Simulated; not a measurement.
# Bi_Al (−1) in a 54-atom cell of AlN (F-43m), part 2 of 2

Wanted: the geometry of Bi_Al at charge −1 in AlN (F-43m), and the states that it brings. We take a cell of 54 host atoms with 1 Al taken out and 1 Bi put in.

Plane-wave PAW DFT, r2SCAN; relaxation and single points of a defect supercell at fixed charge in a uniform background.

So far: Starting point; Geometry, r2SCAN.

## (3) Single point on the relaxed structure

Level of this step: plane-wave PAW DFT, r2SCAN; single point of a charged defect supercell on the structure relaxed with r2SCAN; PAW set soft_1.

Defect states can disperse in a cell of this size, so the energy is taken again at a 2×2×2 shifted mesh, on the relaxed structure. This run also reports how far each state near the gap is spread, and the spin density at the nuclei.

The sampling is now a 2×2×2 shifted mesh.

The input, qm1_M1.point/input.yaml:

```yaml
crystal:
  checkpoint: "../qm1_M1.relax.run"
  host: checkpoint
total_charge: -1
basis:
  ecutwfc: 500
  xc_grid: 2
hamiltonian:
  xc: r2scan
  pseudopotentials: { kind: paw, paw: { folder: soft_1 } }
kpoints:
  mp_grid: { grid: [2, 2, 2], shift: [0.5, 0.5, 0.5] }
magnetization:
  spin_polarized: true
  initial_magnetization: 1
  spin_locking: { lock_magnetization: hard }
scf:
  occupations: { method: fermi_dirac, width: 0.01 }
  max_iter: 60
output:
  forces: true
  eigenvalues: true
  charged_corrections:
    epsilon: 4.64
    static_epsilon: 8.51
    defect_position: [0.333333, 0.666667, 0.666667]
  eigenstates: { localisation: true }
  populations: true
  efg: {}
  band_densities: [{ bands: [v1, v1] }, { bands: [c1, c1] }]
  write_density: true
  write_potential: true
  volumetric_format: npy
checkpoint:
  read: "../qm1_M1.relax.run"
  write: "../qm1_M1.point.run"
  compress: false
  write_wavefunctions: false
  write_every: 100000
```

Launch:

```console
$ dft run input.yaml --threads 4 --pin off --max-ram 7536MiB --backend cpu --events-out ev --progress --plain --runs-dir out
```

Numbers of over 12 decimals in the logs are rounded to 6 here.

What it wrote:

```text
[...]
crystal.checkpoint: the structure is that of <dir>, a `relax` run, at its step 27: its result, under r2scan at a charge of -1 e; 54 atoms read, 0 with a starting moment; crystal.structure_sha256 for this input is
Bi: output.efg is read without spin–orbit coupling, which moves field gradients at and beside such atoms by some per cent and up to a factor of two; PAW files take it under magnetization.noncollinear and magnetization.spin_orbit
[...]
Crystal: 54 atoms, lattice volume = 563.102 Å³
Basis set: ecut = 500 eV, 14331 PW (Γ), exchange–correlation on 144×144×144 points (8 copies of the dense FFT grid, shifted against one another)
Bands: 169, of which v1, the nominal top of the filled ones, is band 115 counted from 1 (114 counted from 0)
Symmetry: 1 space group operations
[...]
k-points: 4 of 8 (time reversal used)
[...]
Stability of the state it starts from, as read at its close in the collinear treatment: not read, because the mixer in use, unlike msr1, does not test its closes by its own steps (another_mixer); its run was given moments
Starting moments: Σ|m| = 1 μB on 54 of 54 sites; this step starts from the density that it was given
[...]
SCF iter  11: F=-36921.031132 eV  HF=-36921.031132 eV  |F-HF|=1.45e-9  |Δ(HF+E_count)|=   7.65e-9  Δρ=6.20e-7 (↑6.20e-7 ↓6.03e-7)  dr2=4.94e-9  dr2_τ=6.70e-11  dr2_m=1.86e-10  M=1.000 μB ∫|m|=1.130 μB  ethr=1.33e-11  ⟨swp⟩=6.5  Hψ=5905  notcnv=0
SCF 1 converged in 11 iterations: F = -36921.031132 eV  dr2 = 4.94e-9
[...]
this state was not tested for a lower state beside it, because the mixer in use, unlike msr1, does not test its closes by its own steps (another_mixer; see scf.mixing.algorithm and scf.lower_state_search)
SCF converged after 11 iterations
Magnetization: 1.0000 μB (115.0000 up, 114.0000 down)
Absolute magnetization: 1.1345 μB (∫|ρ↑−ρ↓|, with the PAW one-centre terms)
[...]
Per-site moments (μB) at R_I (Å): [(0.000523744, 0.780599), (0.000709045, 0.779260), (0.00113995, 0.772966), [... 51 left out ...]
Free energy (F): -36921.031132 eV
[...]
Internal energy: -36921.031132 eV  (E = F + TS)
E sigma→0 (E₀):  -36921.031132 eV
Fermi energy:    11.030099 (↑ 11.182300, ↓ 10.717685) eV
[...]
--- Forces (eV/Å), atoms counted from 1 ---
  atom   1  Al     0.04915160     0.03628497     0.03608050
  atom   2  N     -0.03057592    -0.01711057    -0.01429073
  [... 14 atoms left out ...]
  atom  17  Al     0.08988823    -0.07883046    -0.07930174
  atom  18  N     -0.10070697    -0.00893342    -0.02425944
  [... 4 atoms left out ...]
  atom  23  Al     0.06500480    -0.02997739     0.06208971
  [... 5 atoms left out ...]
  atom  29  Al    -0.08019699     0.08976068    -0.08081712
  atom  30  N     -0.00834929    -0.09827253    -0.02117352
  [... 2 atoms left out ...]
  atom  33  Al    -0.07246619    -0.07265979     0.08399095
  atom  34  N     -0.01742235    -0.01407621    -0.08787848
  atom  35  Bi     0.24117069     0.24254767     0.23112644
  atom  36  N     -0.15236549    -0.14950341    -0.14995131
  [... 16 atoms left out ...]
  atom  53  Al    -0.02980965     0.06267828     0.06056862
  [... 1 atom left out ...]
  max |Σ_I F_I| component: 1.55e-2 eV/Å
--- PAW observables at the nuclei: V_zz in 10²¹ V/m², potentials from the cell's mean, atoms counted from 1 ---
  [... 32 lines on atoms farther from the defect left out ...]
  atom  17  Al V_zz =    -1.032800   η = 0.2419   by run symmetry: allowed
            electrostatic potential = -1231.689234 V   contact ρ = 10108.110385 e/Å³   contact ρ_s (e/Å³): all electrons -0.007259, valence -0.006676
  atom  18  N  V_zz =    -0.568098   η = 0.3678   by run symmetry: allowed
[...]
atom  23  Al V_zz =    +1.159338   η = 0.9693   by run symmetry: allowed
[...]
atom  29  Al V_zz =    -1.033498   η = 0.2468   by run symmetry: allowed
[...]
atom  30  N  V_zz =    -0.568520   η = 0.3718   by run symmetry: allowed
[...]
atom  33  Al V_zz =    -1.031293   η = 0.2587   by run symmetry: allowed
[...]
atom  34  N  V_zz =    -0.564500   η = 0.3720   by run symmetry: allowed
[...]
atom  35  Bi V_zz =   -49.798764   η = 0.0026   by run symmetry: allowed
[...]
atom  36  N  V_zz =    -0.419747   η = 0.0072   by run symmetry: allowed
[...]
atom  53  Al V_zz =    +1.157825   η = 0.9675   by run symmetry: allowed
[...]
--- Charged-cell corrections in eV (Makov–Payne, q = -1.000 e, ε = 4.640 of the electrons, 8.510 with the ions) ---
[...]
E_corr1          = +0.542727  (monopole, q²α_M/2εL)
  F Makov-Payne    = n/a  (the rows are of the electrons' constant alone; dft place-levels tells what screens the charge)
[...]
--- Band table (eV; the first three rows and the last of 8) ---
[...]
[... further k-points left out ...]
--- Löwdin populations: 54 sites ---
  site symbol       q [e]    m [muB]
     0     Al      1.8985     0.0049
     1      N      6.0529     0.0014
  [... 14 atoms left out ...]
    16     Al      1.9481     0.0466
    17      N      6.0638     0.0090
  [... 4 atoms left out ...]
    22     Al      1.9120     0.0008
  [... 5 atoms left out ...]
    28     Al      1.9480     0.0465
    29      N      6.0639     0.0090
  [... 2 atoms left out ...]
    32     Al      1.9476     0.0463
    33      N      6.0638     0.0091
    34     Bi     13.8932     0.2642
    35      N      6.0620     0.2380
  [... 16 atoms left out ...]
    52     Al      1.9119     0.0008
  [... 1 atom left out ...]
  spilling = 0.008292 (of n_electrons = 229.000000)
--- Band densities, each state counted as filled ---
  window                                       electrons  max residual (eV)  cut levels
  bands: [v1, v1]                    1.000000 + 1.000000             2.9e-4           0
  bands: [c1, c1]                    1.000000 + 1.000000             2.5e-4           1
```

The job ended after 2.2 min (4 threads of Arm Neoverse V1, shared host; peak memory 3.1 GiB; 8.4 min of CPU time).

The column dr2 measures how far the density is from self-consistency, as an energy; F and HF (Harris–Foulkes) agree once it is small.

Under r2SCAN at a 2×2×2 shifted mesh the largest force component on this structure is 0.24 eV/Å, so it isn't at rest in these settings.

From eigenstates.tsv, first k-point; energies on the run's zero. The participation number counts the atoms that a state is spread over, of 54; bands count from 0.

| spin | band | energy (eV) | occupation | participation | largest share on | share |
| --- | --- | --- | --- | --- | --- | --- |
| down | 108 | 6.991 | 1.00 | 29.0 | N32 | 0.08 |
| down | 109 | 6.992 | 1.00 | 28.8 | N36 | 0.07 |
| down | 110 | 7.144 | 1.00 | 7.8 | N36 | 0.30 |
| down | 111 | 7.322 | 1.00 | 14.7 | N34 | 0.15 |
| down | 112 | 7.324 | 1.00 | 14.7 | N42 | 0.13 |
| down | 113 | 9.690 | 1.00 | 7.0 | N18 | 0.18 |
| down | 114 | 11.599 | 0.00 | 12.7 | Bi35 | 0.20 |
| down | 115 | 12.201 | 0.00 | 33.8 | Bi35 | 0.10 |
| down | 116 | 12.202 | 0.00 | 33.9 | Bi35 | 0.10 |
| down | 117 | 12.394 | 0.00 | 47.5 | Al37 | 0.04 |
| down | 118 | 12.771 | 0.00 | 35.4 | Bi35 | 0.09 |
| up | 109 | 6.969 | 1.00 | 31.1 | N32 | 0.07 |
| up | 110 | 6.970 | 1.00 | 31.0 | N24 | 0.06 |
| up | 111 | 7.295 | 1.00 | 14.7 | N34 | 0.14 |
| up | 112 | 7.297 | 1.00 | 14.6 | N42 | 0.14 |
| up | 113 | 9.499 | 1.00 | 7.0 | N18 | 0.19 |
| up | 114 | 10.744 | 1.00 | 9.1 | Bi35 | 0.24 |
| up | 115 | 12.114 | 0.00 | 28.2 | Bi35 | 0.12 |
| up | 116 | 12.115 | 0.00 | 28.3 | Bi35 | 0.12 |
| up | 117 | 12.341 | 0.00 | 45.6 | Al37 | 0.04 |
| up | 118 | 12.704 | 0.00 | 37.6 | Bi35 | 0.08 |
| up | 119 | 12.705 | 0.00 | 37.6 | Bi35 | 0.08 |

Under r2SCAN at the first k-point of a 2×2×2 shifted mesh, the highest filled state is spin up, spread over 9 of 54 atoms, and the lowest empty one, 0.85 eV above it, is spin down, spread over 13 of 54 atoms.

Valence electrons by atom (Löwdin), nearest atoms first, with the excess over far atoms of the same element, which can also hold differences between inequivalent host sites (the log counts sites from 0):

| atom | distance from the centre (Å) | electrons | excess |
| --- | --- | --- | --- |
| Bi35 | 0.22 | 13.893 | - |
| N36 | 2.20 | 6.062 | 0.002 |
| N34 | 2.28 | 6.064 | 0.004 |
| N30 | 2.29 | 6.064 | 0.004 |
| N18 | 2.30 | 6.064 | 0.004 |
| Al33 | 3.10 | 1.948 | 0.050 |
| Al29 | 3.10 | 1.948 | 0.050 |
| Al53 | 3.11 | 1.912 | 0.014 |

The largest moments in the atoms' spheres: N36 0.18, Bi35 0.05, N12 0.01, N16 0.01, N28 0.01, N34 0.01 μB.

Contact couplings A = (2/3) μ0 ge μB gN μN ρs / (2S h), for each element's most abundant magnetic isotope:

| atom | isotope | distance from the centre (Å) | contact spin density (e/Å³) | A (MHz) |
| --- | --- | --- | --- | --- |
| Bi35 | 209Bi | 0.22 | -2.85 | -308.6 |
| N36 | 14N | 2.20 | 1.21 | 57.7 |
| N12 | 14N | 3.65 | 0.240 | 11.5 |
| N16 | 14N | 3.65 | 0.239 | 11.4 |
| N28 | 14N | 3.65 | 0.239 | 11.4 |
| Al23 | 27Al | 3.12 | -0.0461 | -8.0 |
| Al31 | 27Al | 3.12 | -0.0461 | -8.0 |
| Al53 | 27Al | 3.11 | -0.0460 | -7.9 |
| Al11 | 27Al | 5.34 | 0.0305 | 5.3 |
| Al15 | 27Al | 5.34 | 0.0303 | 5.2 |

Spin density in the ac plane at fractional y = 0.667, through the centre, with atoms of Al and Bi within 0.45 Å of it.

Ten even steps from '0' (-0.004 e/Å³) to '9' (0.065 e/Å³), each cell a mean:
```
00000000000000000000000000
00001100000000000000000000
00001110000001000000000000
00001221002100100000000000
00000244202530000000000000
00000025630451000000000000
00011001473011000000000000
00233103357300000000000000
01357614624630000000000000
00248971110442100000000000
00025897200122100000000000
00001588520011110000000000
00100146520000000000000000
00110013310000000000000000
00000000100000000000000000
00000000000000000000000000
00000000000000000000000000
00000000000000000000000000
00000000000000000000000000
00000000000000000000000000
00000000000000000000000000
00000000000000000000000000
00000000000000000000000000
00000000000000000000000000
```
Columns run along a (9.3 Å), rows up along c (9.3 Å). Atoms in or near the plane, at fractional coordinates: Al at (0.99, 0.01), Al at (0.00, 0.33), Al at (0.00, 0.67), Al at (0.33, 0.00), Al at (0.33, 0.33), Bi at (0.32, 0.66), Al at (0.66, 0.00), Al at (0.67, 0.33), Al at (0.67, 0.67).

Valence density in the ac plane at fractional y = 0.667, through the centre, with atoms of Al and Bi within 0.45 Å of it. It is the smooth field of the valence electrons, not physical close to the nuclei.

Values in e/Å³, 13 rows by 16 columns, each cell a mean:
```
0.1 0.1 0.1 0.1 0.1 0.1 0.2 0.2 0.1 0.1 0.1 0.1 0.2 0.1 0.2 0.2
0.5 0.4 0.2 0.1 0.1 0.2 0.5 0.5 0.2 0.1 0.2 0.5 0.4 0.2 0.1 0.3
0.6 0.7 0.4 0.4 0.5 0.3 0.5 0.9 0.6 0.2 0.2 0.7 1.2 0.7 0.2 0.2
0.2 0.4 0.4 1.2 3.7 3.0 0.8 0.4 0.5 0.3 0.1 0.4 0.8 0.8 0.4 0.1
0.1 0.2 0.2 0.8 4.3 6.8 2.9 0.4 0.2 0.2 0.1 0.1 0.2 0.2 0.2 0.1
0.3 0.3 0.2 0.2 0.8 2.3 1.9 0.5 0.1 0.1 0.2 0.3 0.3 0.1 0.1 0.2
0.5 0.9 0.6 0.2 0.2 0.3 0.5 0.4 0.2 0.1 0.2 0.7 1.0 0.5 0.2 0.2
0.3 0.9 1.0 0.5 0.2 0.2 0.5 0.8 0.5 0.2 0.2 0.5 1.1 0.9 0.3 0.1
0.1 0.3 0.4 0.3 0.1 0.1 0.2 0.5 0.5 0.3 0.1 0.1 0.3 0.4 0.3 0.1
0.2 0.2 0.1 0.1 0.1 0.2 0.2 0.2 0.2 0.2 0.2 0.2 0.2 0.1 0.1 0.1
0.5 0.8 0.4 0.1 0.1 0.4 0.7 0.6 0.2 0.1 0.2 0.6 0.7 0.3 0.1 0.2
0.5 1.1 1.0 0.4 0.2 0.3 0.9 1.2 0.6 0.2 0.2 0.7 1.2 0.8 0.3 0.2
0.1 0.4 0.6 0.4 0.1 0.1 0.3 0.6 0.5 0.2 0.1 0.2 0.5 0.6 0.3 0.1
```
Columns run along a (9.3 Å), rows up along c (9.3 Å). Atoms in or near the plane, at fractional coordinates: Al at (0.99, 0.01), Al at (0.00, 0.33), Al at (0.00, 0.67), Al at (0.33, 0.00), Al at (0.33, 0.33), Bi at (0.32, 0.66), Al at (0.66, 0.00), Al at (0.67, 0.33), Al at (0.67, 0.67).

Electrostatic potential energy in the ac plane at fractional y = 0.667, through the centre, with atoms of Al and Bi within 0.45 Å of it. With pseudopotentials it is smooth inside the atoms' cores, unlike the true potential.

Values in eV, 13 rows by 16 columns, each cell a mean:
```
  3  -5   7   9   0   3  -1   2   9   3   1   3  -3   9   7  -1
  4   4   8   9   9   6   3   6  10  10   7   2   4   9  10   9
  6   7   8   2  -1   6   9   4   7   4   4   5  -3   7   5   3
  1   4   7 -14 -22 -19  -2   9   7  -4   5   0   2   5  -2   2
 11  -4   6  -5 -21 -22 -20   2   9   0   6   7  -2   9   3   2
 -1  -2   7   9  -4 -17 -19  -1   9   9   3  -2   1   8   9   4
  8   3   8   9   6   5   5   7   9   7   8   6   1   8   7   7
 -1   1   2   2  -4  -2   4   6   6  -3  -3   1  -1   4  -2  -3
 12  -2   8   4   0  15   0   5   8  -2  11   6   0   8   0   6
 -1  -5   6   9   3  -1  -3   3  10   7   0   0  -4   7   8   0
  7   3   8   9   9   8   4   7  10   9   9   5   4   9   8   8
  2  -2   1   4  -3   0   1  -3   6  -1  -1   3  -3   4  -1  -3
  6   0   7   3   0  11  -1   5   6  -3  10   1   3   7  -2   9
```
Columns run along a (9.3 Å; values clipped at the 3rd and 97th percentile), rows up along c (9.3 Å). Atoms in or near the plane, at fractional coordinates: Al at (0.99, 0.01), Al at (0.00, 0.33), Al at (0.00, 0.67), Al at (0.33, 0.00), Al at (0.33, 0.33), Bi at (0.32, 0.66), Al at (0.66, 0.00), Al at (0.67, 0.33), Al at (0.67, 0.67).

From the caveats of place-levels on the r2SCAN run of this state at a 2×2×2 shifted mesh, each cut to its opening words:

- charge −1 (1 μB): its alignment with the host at atomic sites is doubtful: the mean over the far sites moves by +0.3667 eV from their farther parts to their nearer, more than [...]
- charge −1 (1 μB): flagged: stability check not made

## (4) Results

| Quantity | Value |
| --- | --- |
| charge | −1 |
| total moment | 1.00 μB, locked in the input |
| energy gained in the first finished relaxation of this state as set up | 7.38 eV, from the randomly displaced start |
| largest displacement from the ideal sites | 0.40 Å |
| neighbours of Bi35 | N 2.23, N 2.23, N 2.23, N 2.42, Al 2.92, Al 2.92, Al 2.93 Å |
| move of Bi35 off its site | 0.22 Å |
| highest filled state at the first k-point | spin up, spread over 9 of 54 atoms |
| lowest empty state at the first k-point | 0.85 eV above it, spin down, spread over 13 of 54 atoms |

In words: At charge −1 the cell relaxes by 7.38 eV from its start (a figure that depends in part on that start) in its first finished relaxation; after the last one (r2SCAN) atoms stand up to 0.40 Å from the ideal sites; at the first k-point the highest filled state is spread over 9 of 54 atoms and the lowest empty one lies 0.85 eV above it. place-levels (r2SCAN) holds charge −1 at 1 μB, and puts (0/−1) at 4.25 eV above the valence top, with a gap of 3.92 eV. The energy fell by 7.376 eV from the randomly displaced start; against the sites as typed, N18 ends farthest off, by 0.40 Å, once the mean shift is taken out. Against a neutral run at the same places, place-levels reads the difference in charge as narrow (1.08 Å where it is widest against the cell, wide from 1.31 Å); the carrier so read can be that of either run. Keep in mind: r2SCAN makes the gap too small and tends to spread out bound carriers; spin–orbit coupling, which can matter with heavy atoms, is left out; force components of up to 0.24 eV/Å remain in a run at the final settings.

[Logs are printed without paths, hosts, clocks, repeated set-up lines and the standing remarks that a program may print on its own settings, such as how far it seeks lower states.]

[Hosts, paths, dates, database ids (printed as entryN), source tags and the programs' standing remarks are cut or masked in the printed files.]

[A defect's name tells the site on which it was built; relaxed atoms can leave that site.]

[For some hosts the program warned that the k-mesh of the response run may be too coarse for force constants and the static dielectric constant; such warnings are not shown here.]
